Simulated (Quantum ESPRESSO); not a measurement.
# Core-hole calculation of the O K edge in HfPbO3 (Pm-3m), part 5 of 5

What does one-electron theory with a core hole give for the O K edge of HfPbO3 (Pm-3m)?

Quantum ESPRESSO 7.5; X-ray absorption near-edge structure, plane-wave PAW LDA, one-electron final states by a Lanczos continued fraction.

So far. Step 11 (Excitation energy, O atom 3): The total-energy difference is 534.22 eV. With the free-atom term of -8.83 eV for this edge, the photon energy is 525.39 eV. Step 14 (Spectrum with HCH, O atom 3): Against the first run the r.m.s. difference is 28 %. A shift of +0.6 eV leaves 14 %. The highest intensity below 16 eV goes from 9.1 eV (2.70) to 9.7 eV (2.34).

### Step 18. Supercell with FCH, O atom 3

Level of this step: plane-wave PAW DFT, LDA, scalar-relativistic, self-consistent field (Quantum ESPRESSO).

This attempt departs from the first core-hole run: occupations to [fd, 0.1].

Input file scf.in:

```
&control
   calculation='scf', prefix='x', pseudo_dir='../pp', outdir='tmp', tprnfor=.true.
/
&system
   ibrav=0, nat=10, ntyp=4, nbnd=54
   ecutwfc=50, ecutrho=360
   occupations='smearing', smearing='fd', degauss=0.1
   tot_charge=1
/
&electrons
   conv_thr=1.0e-07, electron_maxstep=120
   mixing_beta=0.5
/
ATOMIC_SPECIES
Pb 1.0 Pb.lda-dn-kjpaw.UPF
Hf 1.0 Hf.lda-spn-kjpaw.UPF
O0 1.0 O.lda-n-kjpaw-1sch.UPF
O 1.0 O.lda-n-kjpaw.UPF
CELL_PARAMETERS angstrom
  4.15548100 0.00000000 4.15548100
  0.00000000 4.15548100 4.15548100
  -4.15548100 0.00000000 4.15548100
ATOMIC_POSITIONS crystal
Pb   0.00000000 0.00000000 0.00000000
Pb   0.50000000 0.00000000 0.50000000
Hf   0.25000000 0.50000000 0.75000000
Hf   0.75000000 0.50000000 0.25000000
O0   0.00000000 0.50000000 0.50000000
O    0.50000000 0.50000000 0.00000000
O    0.50000000 0.00000000 0.00000000
O    0.00000000 0.00000000 0.50000000
O    0.00000000 0.50000000 0.00000000
O    0.50000000 0.50000000 0.50000000
K_POINTS automatic
4 4 4 0 0 0
```

Launch:

```console
$ OMP_NUM_THREADS=1 mpirun --oversubscribe --bind-to none -np 4 pw.x -nk 4 -in scf.in > scf.out
```

The program printed:

```text
     [... banner and references ...]
[banner, memory and clock lines left out]
using ibrav=0 with symmetry is DISCOURAGED, use correct ibrav instead

     G-vector sticks info

     bravais-lattice index     =            0
     lattice parameter (alat)  =      11.1054  a.u.
     unit-cell volume          =     968.4796 (a.u.)^3
     number of atoms/cell      =           10
     number of atomic types    =            4
[...]
atom    1 type  1   force =     0.00000000    0.00000000   -0.00000000
     atom    2 type  1   force =    -0.00000000   -0.00000000    0.00000000
     atom    3 type  2   force =    -0.00000000    0.00000000    0.06122396
[...]
atom    9 type  4   force =     0.00000000    0.00000000    0.00000000
     atom   10 type  4   force =     0.00000000    0.00000000   -0.00000000

     Total force =     0.086584     Total SCF correction =     0.000157

     XML data file, charge density, pseudopotentials, collected wavefunctions
[key lines of the parts left out:]
!    total energy              =   -3310.23898698 Ry
the Fermi energy is    10.9303 ev
convergence has been achieved in  11 iterations
```

The job ended after 32 s (4 MPI ranks of Intel Xeon Platinum 8375C at 2.90GHz (Ice Lake), shared host; peak memory 0.25 GiB).

The run finished. A setting was moved off its sound value on purpose, so it serves as a test and not as the result.

The fault put into the input: the smearing is far too wide.

### Step 19. Spectrum with FCH, O atom 3

This attempt departs from the first core-hole run: occupations to [fd, 0.1].

Input file xspectra.in:

```
&input_xspectra
   calculation='xanes_dipole', edge='K'
   prefix='x', outdir='tmp', xiabs=3, xe0=10.2767
   xonly_plot=.false., x_save_file='xanes.sav'
   xniter=3000, xcheck_conv=20, xerror=0.005
   xcoordcrys=.false., xepsilon(1)=1, xepsilon(2)=0, xepsilon(3)=0
/
&plot
   xnepoint=413, xemin=-10, xemax=45, terminator=.true., cut_occ_states=.true.
   xgamma=0.4
/
&pseudos
   filecore='../O.wfc'
/
&cut_occ
   cut_desmooth=0.1, cut_stepl=0.05, cut_stepu=0.05, cut_ierror=1e-5
/
4 4 4 0 0 0
```

Launch:

```console
$ OMP_NUM_THREADS=1 mpirun --oversubscribe --bind-to none -np 4 xspectra.x -nk 4 -in xspectra.in > xspectra.out
```

The program printed:

```text
     [... banner and references ...]
Reading input_file

     calculation: xanes_dipole

     xepsilon  [cartesian coordinates]:   1.000000   0.000000   0.000000

     xonly_plot: FALSE
        => complete calculation: Lanczos + spectrum plot

     filecore (core-wavefunction file): ../O.wfc

     main plot parameters:
        cut_occ_states: TRUE
        gamma_mode:  constant
        -> using xgamma [eV]:  0.40
        xemin [eV]: -10.00
        xemax [eV]:  45.00
        xnepoint:  413
        xe0 [eV]:  10.276700 (energy zero read in input file)

[...]
Results of STEP 1 successfully written in x_save_file
     x_save_file name:
     ->  xanes.sav
     x_save_file version:  2

     ... End STEP 1 ...

     ... Begin STEP 2 ...

     The spectrum is calculated using the following parameters:
        xe0 [eV]:   10.2767
        the occupied states are elimintate from the spectrum
        xemin [eV]: -10.00
        xemax [eV]:  45.00
        xnepoint:  413
        constant broadening parameter [eV]:    0.400
        Core level energy [eV]:  -543.1
         (from electron binding energy of neutral atoms in X-ray data booklet)

     Cross-section successfully written in xanes.dat

     ... End STEP 2 ...

                                END JOB XSpectra
```

Elapsed: 61 s, on 4 MPI ranks; peak memory 0.19 GiB.

The run finished. A setting was moved off its sound value on purpose, so it serves as a test and not as the result.

The fault put into the input: the smearing is far too wide.

This run also has another mesh (4×4×4 against 6×6×6), so the 12 % r.m.s. difference can't be laid on the changed setting alone. The highest intensity below 16 eV goes from 9.1 eV (2.70) to 8.9 eV (2.80).

| E (eV) | first run | this run |
| --- | --- | --- |
| -2.0 | 0.06 | 0.06 |
| -0.5 | 0.14 | 0.15 |
| 1.0 | 1.09 | 1.07 |
| 2.5 | 1.18 | 1.35 |
| 4.0 | 0.89 | 0.88 |
| 5.5 | 0.41 | 0.36 |
| 7.0 | 0.94 | 0.81 |
| 8.5 | 1.71 | 1.87 |
| 10.0 | 1.66 | 1.39 |
| 11.5 | 1.00 | 0.88 |
| 13.0 | 0.62 | 0.63 |
| 14.5 | 0.63 | 0.64 |
| 16.0 | 1.34 | 1.31 |
| 17.5 | 0.99 | 0.87 |
| 19.0 | 0.55 | 0.49 |
| 20.5 | 0.33 | 0.35 |
| 22.0 | 0.39 | 0.40 |
| 23.5 | 0.44 | 0.45 |
| 25.0 | 0.60 | 0.65 |
| 26.5 | 0.60 | 0.63 |
| 28.0 | 0.78 | 0.86 |
| 29.5 | 1.02 | 1.13 |
| 31.0 | 1.47 | 1.45 |

### Step 20. With and without the hole

Both curves are counted from their own zero, so only the shift of weight within the empty states shows.

| E (eV) | no hole | FCH |
| --- | --- | --- |
| -2.0 | 0.05 | 0.06 |
| -1.0 | 0.09 | 0.10 |
| 0.0 | 0.20 | 0.24 |
| 1.0 | 0.65 | 1.09 |
| 2.0 | 1.62 | 1.55 |
| 3.0 | 1.75 | 0.98 |
| 4.0 | 1.33 | 0.89 |
| 5.0 | 0.90 | 0.66 |
| 6.0 | 0.30 | 0.43 |
| 7.0 | 0.39 | 0.94 |
| 8.0 | 0.60 | 1.40 |
| 9.0 | 1.04 | 2.60 |
| 10.0 | 1.98 | 1.66 |
| 11.0 | 2.14 | 1.15 |
| 12.0 | 1.16 | 0.87 |
| 13.0 | 0.76 | 0.62 |
| 14.0 | 0.55 | 0.60 |
| 15.0 | 0.76 | 0.77 |
| 16.0 | 1.10 | 1.34 |
| 17.0 | 1.22 | 1.17 |
| 18.0 | 0.87 | 0.76 |
| 19.0 | 0.67 | 0.55 |
| 20.0 | 0.34 | 0.35 |
| 21.0 | 0.33 | 0.31 |
| 22.0 | 0.33 | 0.39 |
| 23.0 | 0.30 | 0.35 |
| 24.0 | 0.49 | 0.52 |
| 25.0 | 0.50 | 0.60 |
| 26.0 | 0.48 | 0.66 |
| 27.0 | 0.45 | 0.60 |
| 28.0 | 0.52 | 0.78 |
| 29.0 | 0.66 | 0.99 |
| 30.0 | 0.75 | 1.21 |
| 31.0 | 1.20 | 1.47 |
| 32.0 | 1.25 | 1.23 |

With each curve scaled to its own mean, the area from −2 to 6 eV with the hole is 5.7 against 6.7, and the centre of weight from −1 to 20 eV moves by -0.0 eV (first and strongest maxima below 20 eV: 2.6 eV (2.10), 9.8 eV (2.00) and 10.7 eV (2.26) without the hole, 1.8 eV (1.61), 9.1 eV (2.70) and 15.8 eV (1.37) with it): the weight at the onset falls, probably as the absorber's own filled states drop away from the neighbours' empty ones and mix less with them.

### Step 21. Summary of results

- absorber and edge: O K, atom 3 of the ground-state input (counted from 1)
- surroundings: 2 Hf at 2.08 Å (linear, site symmetry 4/mmm)
- highest intensity below 16 eV: 9.1 eV above the zero, height 2.70
- photon energy of the zero, with the added terms: 524.7 eV (raw 533.5 eV; LDA puts this hole about 4 eV below PBE, itself good to a few eV)

What this shows: The O K edge of atom 3, with 2 Hf at 2.08 Å (linear, site symmetry 4/mmm), has its highest intensity of the first 16 eV at 9.1 eV above the zero, near 534 eV in photon energy (LDA puts this hole about 4 eV below PBE, itself good to a few eV), 2.7 times the mean level of the first 20 eV (Lorentzian half width 0.4 eV). With each curve scaled to its own mean, the area from −2 to 6 eV with the hole is 5.7 against 6.7, and the centre of weight from −1 to 20 eV moves by -0.0 eV (first and strongest maxima below 20 eV: 2.6 eV (2.10), 9.8 eV (2.00) and 10.7 eV (2.26) without the hole, 1.8 eV (1.61), 9.1 eV (2.70) and 15.8 eV (1.37) with it): the weight at the onset falls, probably as the absorber's own filled states drop away from the neighbours' empty ones and mix less with them. The neutral-cell energy lies +0.7 eV from the charged-cell zero, a gap made of the charged-cell error and of where the added electron settles. Changing the core hole from full to half alters the shape by 28 % r.m.s., so the choice matters here. A cell with holes 4.2 Å apart changes the curve by 34 % r.m.s. (33 % after the best shift). The holes are only 5.9 Å apart, so the shape is probably not converged with cell size; no larger cell was run here. Lifetime broadening is put in by hand, and intensities beyond about 20 eV depend on it and on the partial waves; weight that the partial waves miss at high energy is lost. The structure is a computed Materials Project entry and may be a hypothetical form.

[Banner, clock and machine lines of the logs are left out without a mark of their own.]

[Logs are printed without paths, hosts, clocks, repeated set-up lines and the standing remarks that a program may print on its own settings, such as how far it seeks lower states.]

[Hosts, paths, dates, database ids (printed as entryN), source tags and the programs' standing remarks are cut or masked in the printed files.]

[Lists of maxima count a maximum above −3 eV only where it reaches 4 % of the highest in the window and stands out from its surroundings by 2 % of it (1.5 % where it reaches 55 %); shoulders and weaker maxima are passed over, and of the rest the first, up to two pre-edge ones and the few strongest are named.]
